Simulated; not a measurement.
**C: converging an optical spectrum**

Aim: the cheapest settings that give the static response of C within 1 % of the best run.

Program: an electronic-structure code. Level of theory: DFT, PBE, plane-wave PAW, default files, scalar-relativistic, independent-particle optical response without local fields. Results are calculated unless marked as measured.

## (1) The starting structure

Symmetry: Fd-3m, No. 227, cubic system. Conventional cell: a = 3.567 Å, b = 3.567 Å, c = 3.567 Å, α = 90.00°, β = 90.00°, γ = 90.00°. C has 4 C at 1.54 Å nearest.

## (2) Ground state and bands

The self-consistent density comes first; it also tells whether there is a gap, which decides the occupations and the need for a Drude term.

input.yaml

```yaml
crystal:
  lattice:
    - [0.0, 1.78337, 1.78337]
    - [1.78337, 0.0, 1.78337]
    - [1.78337, 1.78337, 0.0]
  atoms:
    - { symbol: C, position: [0.75, 0.75, 0.75] }
    - { symbol: C, position: [0.5, 0.5, 0.5] }
kpoints:
  mp_grid: { grid: [11, 11, 11] }
  band_path:
    path:
      - [[0.0, 0.0, 0.0], [0.5, 0.0, 0.5], [0.5, 0.25, 0.75], [0.375, 0.375, 0.75], [0.0, 0.0, 0.0], [0.5, 0.5, 0.5], [0.625, 0.25, 0.625], [0.5, 0.25, 0.75], [0.5, 0.5, 0.5], [0.375, 0.375, 0.75]]
      - [[0.625, 0.25, 0.625], [0.5, 0.0, 0.5]]
    npoints: 5
scf:
  occupations: { method: fermi_dirac, width: 0.05 }
  n_extra_bands: 6
hamiltonian:
  xc: pbe
  pseudopotentials: { kind: paw }
output:
  forces: true
  stress: true
  populations: true
  write_bands: true
```

Started as:

```console
$ dft run input.yaml --threads 4 --pin off --max-ram 8192MiB --backend cpu --events-out ev --progress --plain --runs-dir out
```

The log of the run:

```text
[...]
Crystal: 2 atoms, lattice volume = 11.344 Å³
Basis set: ecut = 420 eV, 229 PW (Γ), exchange–correlation on 36×36×36 points (8 copies of the dense FFT grid, shifted against one another)
Bands: 10, of which v1, the nominal top of the filled ones, is band 4 counted from 1 (3 counted from 0)
[...]
Space group: Fd-3m (ITA 227), of the structure as read, at distance tolerance 2.2e-5 Å
k-points: 56 of 1331
[...]
preconditioner: auto → none  [insulator: Δε(μ)=4.144 eV  Ē_g=23.214 eV  σ=0.050 eV  W_gap=1.00  n_scr=0 (ndim 8)  ℏωp=31.2 eV  f_vac=0.000  D(μ)=0.00/eV (n_scr^D=0)  ε∞_Penn≈2.8]
[...]
SCF 1 converged in 6 iterations: F = -501.615476 eV  dr2 = 2.19e-11
[...]
SCF converged after 6 iterations
Free energy (F): -501.615476 eV
[...]
Fermi energy:    15.366689 eV
[...]
```

Wall time 0.37 s (4 threads of Arm Neoverse V1, shared host); peak memory 0.24 GiB; 0.98 s of CPU time.

There is a gap, 4.18 eV on the path, so no carriers' term is needed. The cell is left with a pressure of 1.8 GPa, as it stands unrelaxed at this level.

## (3) Spectrum

With the density converged, the vertical transitions are summed over the zone.

input.yaml, the sections that differ from step 2:

```yaml
kpoints:
  mp_grid: { grid: [11, 11, 11] }
scf:
  occupations: { method: fixed }
output:
  optics:
    e_range: [0, 15]
    de: 0.05
    sigma: 0.15
    nscf_kmesh: { grid: [16, 16, 16] }
    bands: { spectra_wanted_up_to: 15 }
# crystal, hamiltonian: as in step 2
```

The log of the run:

```text
[...]
Crystal: 2 atoms, lattice volume = 11.344 Å³
Basis set: ecut = 420 eV, 229 PW (Γ)
Bands: 8, of which v1, the nominal top of the filled ones, is band 4 counted from 1 (3 counted from 0)
[...]
k-points: 56 of 1331
[...]
SCF 1 converged in 7 iterations: F = -501.615474 eV  dr2 = 3.01e-13
[...]
SCF converged after 7 iterations
Free energy (F): -501.615474 eV
[...]
Fermi energy:    13.316472 eV
[...]
(head of the table of spectra)
# eps_inf(xx yy zz) = 5.958652 5.958652 5.958652
# eps_inf_bands = all
# eps_inf_summed_bands(xx yy zz) = 5.904588 5.904588 5.904588
# eps_inf_completed(xx yy zz) = 5.958652 5.958652 5.958652
# k_sum = mesh_cells
# eps2_relative_error = 0.0007
# eps_inf_relative_error = 0.0051
# f_sum_n_eff(xx yy zz) = 6.625441 6.625441 6.625441 of n_electrons = 8.000000
# f_sum_n_eff_momentum_only(xx yy zz) = 7.424697 7.424697 7.424697
# n_bands = 11
# n_bands_set_by = photon_energy
# valid_up_to_ev = 23.338400
# evaluated_top_ev = 50.400000
# all_electron_strengths = true
# band_completion = completed
# lanczos_steps = 4
# wanted_up_to_ev = 15.000000
# change_inside_cells = 0.0001 (estimated)
```

The job ended after 2.8 s (4 threads; peak memory 0.42 GiB; 9.8 s of CPU time).

The Im ε, any direction has structure finer than the step of the table below, so its rows give means over 0.5 eV, whole bins alone (the curve runs from 0 to 15 eV). Peaks (eV: height): 11.15: 31.2.

Im ε, any direction against photon energy; means over each step:

| photon energy (eV) | Im ε, any direction |
| --- | --- |
| 5.0 | 0 |
| 5.5 | 0.309 |
| 6.0 | 1.83 |
| 6.5 | 2.61 |
| 7.0 | 3.10 |
| 7.5 | 3.54 |
| 8.0 | 4.00 |
| 8.5 | 4.54 |
| 9.0 | 5.23 |
| 9.5 | 6.17 |
| 10.0 | 7.60 |
| 10.5 | 10.5 |
| 11.0 | 24.1 |
| 11.5 | 19.2 |
| 12.0 | 12.0 |
| 12.5 | 8.96 |
| 13.0 | 7.22 |
| 13.5 | 6.21 |
| 14.0 | 5.62 |
| 14.5 | 5.10 |

## (4) K-mesh of the sum at mesh points

A plain sum over mesh points converges slowly, because sharp features of the joint density of states are sampled at few places.

Changes to input.yaml since step 3:

```diff
@@ -20,3 +20,4 @@
     sigma: 0.15
-    nscf_kmesh: { grid: [16, 16, 16] }
+    nscf_kmesh: { grid: [7, 7, 7] }
+    kdotp_interpolation: "off"
     bands: { spectra_wanted_up_to: 15 }
```

The other runs of the series differ from it in this setting alone.

| k-mesh of the sum at mesh points | electronic dielectric constant ε∞, mean over x, y and z (by symmetry where fewer were run) | against the last (%) | curve against the last (%) | time | memory (GiB) |
| --- | --- | --- | --- | --- | --- |
| 7×7×7 | 6.089 | +2.19 | 70.5 | 0.74 s | 0.24 |
| 9×9×9 | 5.983 | +0.40 | 61.4 | 0.78 s | 0.24 |
| 11×11×11 | 5.963 | +0.07 | 49.7 | 0.87 s | 0.24 |
| 16×16×16 | 5.959 | +0.00 | 29.7 | 1.1 s | 0.26 |
| 21×21×21 | 5.959 | -0.00 | 24.8 | 1.7 s | 0.28 |
| 28×28×28 | 5.959 | +0.00 | 0.0 | 2.9 s | 0.34 |

The curve's departure is the area between Im ε of a run and of the last, over the area under the last, as far as both reach. Times are for 4 threads of Arm Neoverse V1, shared host.

The Im ε has structure finer than the step of the table below, so its rows give means over 0.25 eV, whole bins alone (the curve runs from 0 to 15 eV). Peaks (eV: height): 7×7×7 7.450: 12.1, 9.250: 13.7, 11.050: 52.7, 12.600: 8.02, 13.350: 13.2, 13.900: 10.3, 14.650: 18.3; 16×16×16 6.850: 5.18, 11.050: 28.2, 11.800: 28.7, 13.600: 9.34; 28×28×28 11.250: 32.1, 12.000: 16.9.

The runs together. Im ε against photon energy; means over each step:

| photon energy (eV) | 7×7×7 | 16×16×16 | 28×28×28 |
| --- | --- | --- | --- |
| 5.00 | 7.0e-5 | 0 | 0 |
| 5.25 | 0.160 | 0.0134 | 0.00284 |
| 5.50 | 3.90 | 0.327 | 0.191 |
| 5.75 | 2.56 | 0.474 | 1.10 |
| 6.00 | 0.0370 | 2.98 | 1.94 |
| 6.25 | 0 | 1.84 | 2.20 |
| 6.50 | 0 | 1.58 | 2.69 |
| 6.75 | 0.0330 | 3.99 | 2.84 |
| 7.00 | 2.94 | 3.57 | 3.16 |
| 7.25 | 7.96 | 1.92 | 3.19 |
| 7.50 | 9.50 | 4.52 | 3.82 |
| 7.75 | 3.07 | 3.42 | 3.27 |
| 8.00 | 6.14 | 4.43 | 4.58 |
| 8.25 | 2.34 | 3.22 | 3.91 |
| 8.50 | 2.07 | 5.21 | 4.38 |
| 8.75 | 1.58 | 5.43 | 5.30 |
| 9.00 | 6.48 | 4.48 | 4.89 |
| 9.25 | 12.2 | 5.45 | 5.76 |
| 9.50 | 7.05 | 6.08 | 6.22 |
| 9.75 | 1.39 | 8.00 | 6.45 |
| 10.00 | 7.87 | 7.22 | 8.12 |
| 10.25 | 10.1 | 7.41 | 8.18 |
| 10.50 | 18.5 | 10.8 | 10.4 |
| 10.75 | 23.3 | 16.4 | 14.2 |
| 11.00 | 46.4 | 25.8 | 24.1 |
| 11.25 | 23.6 | 18.6 | 30.4 |
| 11.50 | 5.56 | 16.6 | 16.6 |
| 11.75 | 3.92 | 25.1 | 11.5 |
| 12.00 | 2.15 | 17.2 | 15.9 |
| 12.25 | 0.406 | 8.03 | 10.7 |
| 12.50 | 5.38 | 5.41 | 6.99 |
| 12.75 | 3.75 | 4.52 | 6.52 |
| 13.00 | 0.992 | 4.61 | 7.88 |
| 13.25 | 9.37 | 4.89 | 8.30 |
| 13.50 | 6.43 | 8.23 | 6.43 |
| 13.75 | 6.78 | 7.80 | 5.05 |
| 14.00 | 7.07 | 8.57 | 5.00 |
| 14.25 | 4.46 | 6.78 | 5.29 |
| 14.50 | 11.8 | 5.37 | 5.34 |
| 14.75 | 14.3 | 4.05 | 4.90 |

From 9×9×9 on, the result stays within 1 % of the last run, at 27 % of its time. The curve still moves by 25 % between the last two runs.

## (5) K-mesh with k·p interpolation

Interpolation inside the mesh's cells should converge on much coarser meshes.

Changes to input.yaml since step 4:

```diff
@@ -20,4 +20,3 @@
     sigma: 0.15
-    nscf_kmesh: { grid: [7, 7, 7] }
-    kdotp_interpolation: "off"
+    nscf_kmesh: { grid: [6, 6, 6] }
     bands: { spectra_wanted_up_to: 15 }
```

The other runs of the series differ from it in this setting alone.

| k-mesh with k·p interpolation | electronic dielectric constant ε∞, mean over x, y and z (by symmetry where fewer were run) | against the last (%) | main peak (eV) | curve against the last (%) | time | memory (GiB) |
| --- | --- | --- | --- | --- | --- | --- |
| 6×6×6 | 5.956 | -0.05 | 11.13 | 0.3 | 0.87 s | 0.34 |
| 8×8×8 | 5.956 | -0.04 | 11.13 | 0.1 | 1 s | 0.34 |
| 12×12×12 | 5.959 | -0.00 | 11.13 | 0.0 | 1.6 s | 0.37 |
| 16×16×16 | 5.959 | -0.00 | 11.13 | 0.0 | 2.8 s | 0.42 |
| 22×22×22 | 5.959 | +0.00 | 11.13 | 0.0 | 3.8 s | 0.51 |

Times are for 4 threads of Arm Neoverse V1, shared host.

The Im ε has structure finer than the step of the table below, so its rows give means over 0.5 eV, whole bins alone (the curve runs from 0 to 15 eV). Peaks (eV: height): 6×6×6 11.15: 31.2; 12×12×12 11.15: 31.2; 22×22×22 11.15: 31.2.

The runs together. Table of Im ε by photon energy; means over each step:

| photon energy (eV) | 6×6×6 | 12×12×12 | 22×22×22 |
| --- | --- | --- | --- |
| 5.0 | 0 | 0 | 0 |
| 5.5 | 0.316 | 0.308 | 0.308 |
| 6.0 | 1.83 | 1.83 | 1.83 |
| 6.5 | 2.61 | 2.61 | 2.61 |
| 7.0 | 3.10 | 3.10 | 3.10 |
| 7.5 | 3.54 | 3.54 | 3.54 |
| 8.0 | 3.99 | 4.00 | 4.00 |
| 8.5 | 4.56 | 4.54 | 4.54 |
| 9.0 | 5.21 | 5.23 | 5.23 |
| 9.5 | 6.19 | 6.17 | 6.17 |
| 10.0 | 7.60 | 7.60 | 7.60 |
| 10.5 | 10.5 | 10.5 | 10.5 |
| 11.0 | 24.1 | 24.1 | 24.1 |
| 11.5 | 19.2 | 19.2 | 19.2 |
| 12.0 | 12.0 | 12.0 | 12.0 |
| 12.5 | 8.97 | 8.96 | 8.96 |
| 13.0 | 7.22 | 7.22 | 7.22 |
| 13.5 | 6.21 | 6.21 | 6.21 |
| 14.0 | 5.63 | 5.62 | 5.62 |
| 14.5 | 5.12 | 5.11 | 5.10 |

Even the cheapest run, 6×6×6, lies within 1 % of the last. The whole curve is within 5 % from 6×6×6 on.

## (6) Number of bands

Each empty band adds transitions at higher energy and a little to the static response.

Changes to input.yaml since step 5:

```diff
@@ -20,3 +20,3 @@
     sigma: 0.15
-    nscf_kmesh: { grid: [6, 6, 6] }
-    bands: { spectra_wanted_up_to: 15 }
+    nscf_kmesh: { grid: [16, 16, 16] }
+    bands: { spectra_wanted_up_to: 6 }
```

The other runs of the series differ from it in this setting alone.

| number of bands | ε∞ from the summed bands alone | against the last (%) | main peak (eV) | time | memory (GiB) |
| --- | --- | --- | --- | --- | --- |
| 8 bands | 5.73 | -3.70 | 11.13 | 2.5 s | 0.38 |
| 9 bands | 5.794 | -2.63 | 11.13 | 2.6 s | 0.39 |
| 11 bands | 5.905 | -0.77 | 11.13 | 2.8 s | 0.42 |
| 15 bands | 5.938 | -0.20 | 11.13 | 3.3 s | 0.45 |
| 22 bands | 5.95 | +0.00 | 11.13 | 4.3 s | 0.53 |

Times are for 4 threads of Arm Neoverse V1, shared host.

The Im ε, 8 bands = 11 bands = 22 bands has structure finer than the step of the table below, so its rows give means over 0.5 eV, whole bins alone (the curve runs from 0 to 12.2 eV). Peaks (eV: height): 11.15: 31.2.

The runs together. Im ε, 8 bands = 11 bands = 22 bands against photon energy; means over each step:

| photon energy (eV) | Im ε, 8 bands = 11 bands = 22 bands |
| --- | --- |
| 5.0 | 0 |
| 5.5 | 0.309 |
| 6.0 | 1.83 |
| 6.5 | 2.61 |
| 7.0 | 3.10 |
| 7.5 | 3.54 |
| 8.0 | 4.00 |
| 8.5 | 4.54 |
| 9.0 | 5.23 |
| 9.5 | 6.17 |
| 10.0 | 7.60 |
| 10.5 | 10.5 |
| 11.0 | 24.1 |
| 11.5 | 19.2 |

From 11 bands on, the result stays within 1 % of the last run, at 65 % of its time. With the program's estimate for the higher bands added, the runs give 5.957 to 5.961, so the estimate removes most of this error.

## (7) Basis size

The basis has to describe filled and empty states alike.

Changes to input.yaml since step 6:

```diff
@@ -15,2 +15,4 @@
   pseudopotentials: { kind: paw }
+basis:
+  ecutwfc: 230.0
 output:
@@ -21,2 +23,2 @@
     nscf_kmesh: { grid: [16, 16, 16] }
-    bands: { spectra_wanted_up_to: 6 }
+    bands: { spectra_wanted_up_to: 15 }
```

The other runs of the series differ from it in this setting alone.

| basis size | electronic dielectric constant ε∞, mean over x, y and z (by symmetry where fewer were run) | against the last (%) | main peak (eV) | curve against the last (%) | time | memory (GiB) |
| --- | --- | --- | --- | --- | --- | --- |
| 230 eV | 5.969 | +0.18 | 11.04 | 6.3 | 2.4 s | 0.41 |
| 290 eV | 5.947 | -0.20 | 11.15 | 2.4 | 2.5 s | 0.42 |
| 360 eV | 5.961 | +0.03 | 11.13 | 0.2 | 2.8 s | 0.42 |
| 420 eV | 5.959 | -0.01 | 11.13 | 0.1 | 2.8 s | 0.42 |
| 520 eV | 5.958 | -0.01 | 11.13 | 0.0 | 3 s | 0.42 |
| 670 eV | 5.959 | +0.00 | 11.13 | 0.0 | 3.5 s | 0.43 |

Times are for 4 threads of Arm Neoverse V1, shared host.

Even the cheapest run, 230 eV, lies within 1 % of the last. The whole curve is within 5 % from 290 eV on.

## (8) K-mesh of the static perturbation run

This series holds local fields and the functional's kernel, unlike the sums above. Perturbation theory needs no empty bands, but the field response converges with the mesh more slowly than the energy.

input.yaml, the sections that differ from step 7:

```yaml
kpoints:
  mp_grid: { grid: [6, 6, 6] }
dielectric:
  field_mesh: kpoints
# crystal, scf, hamiltonian: as in step 7
# basis: removed
# output: removed
```

The other runs of the series differ from it in this setting alone.

| k-mesh of the static perturbation run | electronic dielectric constant ε∞, mean over x, y and z (by symmetry where fewer were run) | against the last (%) | time | memory (GiB) |
| --- | --- | --- | --- | --- |
| 6×6×6 | 5.717 | -2.15 | 0.58 s | 0.25 |
| 8×8×8 | 5.81 | -0.56 | 0.92 s | 0.26 |
| 11×11×11 | 5.839 | -0.07 | 1.8 s | 0.28 |
| 14×14×14 | 5.843 | +0.00 | 3.4 s | 0.3 |

Times are for 4 threads of Arm Neoverse V1, shared host.

From 8×8×8 on, the result stays within 1 % of the last run, at 27 % of its time.

## (9) Summary of results

- k-mesh of the sum at mesh points: 9×9×9 (5.983, 0.78 s)
- k-mesh with k·p interpolation: 6×6×6 (5.956, 0.87 s)
- number of bands: 11 bands (5.905, 2.8 s)
- basis size: 230 eV (5.969, 2.4 s)
- k-mesh of the static perturbation run: 8×8×8 (5.810, 0.92 s)

**Reading.** Settings that hold the static response within 1 %: number of bands (summed bands alone): 11 bands; k-mesh of the sum at mesh points: 9×9×9; k-mesh of the static perturbation run: 8×8×8; basis size: 230 eV; k-mesh with k·p interpolation: 6×6×6. The static response is most sensitive to the number of bands (summed bands alone), where the cheapest run is off by 3.7 %. For the whole curve within 5 %: k-mesh with k·p interpolation: 6×6×6; basis size: 290 eV. Converging each setting alone doesn't prove that they hold together. Convergence concerns the numerics only. In the base spectrum excitons and phonon-assisted transitions are missing, and so are local fields; PBE gaps are as a rule too small, which pulls the onset down and ε∞ up. In the base run ε includes the program's bounded estimate of what the bands above those summed add.

[Logs are printed without paths, hosts, clocks, repeated set-up lines and the standing remarks that a program may print on its own settings, such as how far it seeks lower states.]

[Hosts, paths, dates, database ids (printed as entryN), source tags and the programs' standing remarks are cut or masked in the printed files.]
